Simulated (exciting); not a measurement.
Two BSE runs for the F K edge of ZnF2, space group P4_2/mnm. Run A: exciting, all-electron LAPW+lo, PBEsol, exchange and screened direct term (singlet BSE), 3×3×5 shifted k points, 25 conduction bands, |G+q| up to 3 bohr⁻¹, full RPA screening with nempty = 51, Lorentzian half width 0.45 eV. Run B has a fault in its input.

Energy from the Kohn–Sham onset, core level to the lowest empty state found on the meshes used; one zero for both, scaled to A's maximum:

```
E (eV)     A     B
  -5.5  0.01  0.02
  -5.0  0.02  0.02
  -4.5  0.02  0.02
  -4.0  0.02  0.03
  -3.5  0.03  0.04
  -3.0  0.03  0.05
  -2.5  0.05  0.07
  -2.0  0.06  0.10
  -1.5  0.09  0.18
  -1.0  0.16  0.35
  -0.5  0.33  0.79
   0.0  0.63  1.04
   0.5  0.84  1.06
   1.0  0.98  0.76
   1.5  0.74  0.59
   2.0  0.63  0.51
   2.5  0.52  0.44
   3.0  0.45  0.44
   3.5  0.44  0.49
   4.0  0.50  0.68
   4.5  0.68  0.60
   5.0  0.60  0.59
   5.5  0.64  0.60
   6.0  0.61  0.52
   6.5  0.52  0.48
   7.0  0.55  0.51
   7.5  0.61  0.52
   8.0  0.54  0.40
   8.5  0.41  0.31
   9.0  0.32  0.25
   9.5  0.27  0.22
  10.0  0.23  0.19
  10.5  0.20  0.17
  11.0  0.16  0.13
  11.5  0.13  0.11
  12.0  0.11  0.09
  12.5  0.09  0.08
  13.0  0.10  0.09
  13.5  0.11  0.10
  14.0  0.10  0.09
  14.5  0.10  0.10
  15.0  0.12  0.12
  15.5  0.11  0.11
  16.0  0.12  0.13
  16.5  0.14  0.15
  17.0  0.16  0.15
  17.5  0.15  0.14
  18.0  0.14  0.14
  18.5  0.16  0.16
  19.0  0.18  0.16
  19.5  0.15  0.14
  20.0  0.15  0.15
  20.5  0.16  0.15
  21.0  0.16  0.16
  21.5  0.18  0.17
  22.0  0.18  0.16
  22.5  0.15  0.12
```

What most likely went wrong in run B?

Far too few empty states in the screening (empty states in the screening from 51 to 8). Against run A the r.m.s. difference is 29 %. Moving the earlier curve by -0.6 eV leaves 11 %. The highest maximum lies at 0.4 eV (1.07), against 0.9 eV (1.00). The first bright state moves from -0.41 to -0.60 eV. Too few states underscreen, so the attraction is too strong. Other settings could leave a like mark; this is the change that was made.

Measured cost of this study's runs, whether or not they are used above (exciting, PBEsol, LAPW, ZnF2, 6 atoms, k-mesh 3×3×5), all on 2 MPI ranks of Arm Neoverse V1, shared host:

| run | empty bands | runs | wall time |
| --- | --- | --- | --- |
| SCF | – | 2 | 1.9 min each |
| core-level BSE | 25 | 1 | 20 min |
| core-level BSE, from stored matrix elements (altered settings) | 25 | 1 | 8.1 min |

Each time is that of one step. Some steps read the files of earlier runs, which need not all be listed here.

[Banner, clock and machine lines of the logs are left out without a mark of their own.]

[Logs are printed without paths, hosts, clocks, repeated set-up lines and the standing remarks that a program may print on its own settings, such as how far it seeks lower states.]

[Hosts, paths, dates, database ids (printed as entryN), source tags and the programs' standing remarks are cut or masked in the printed files.]
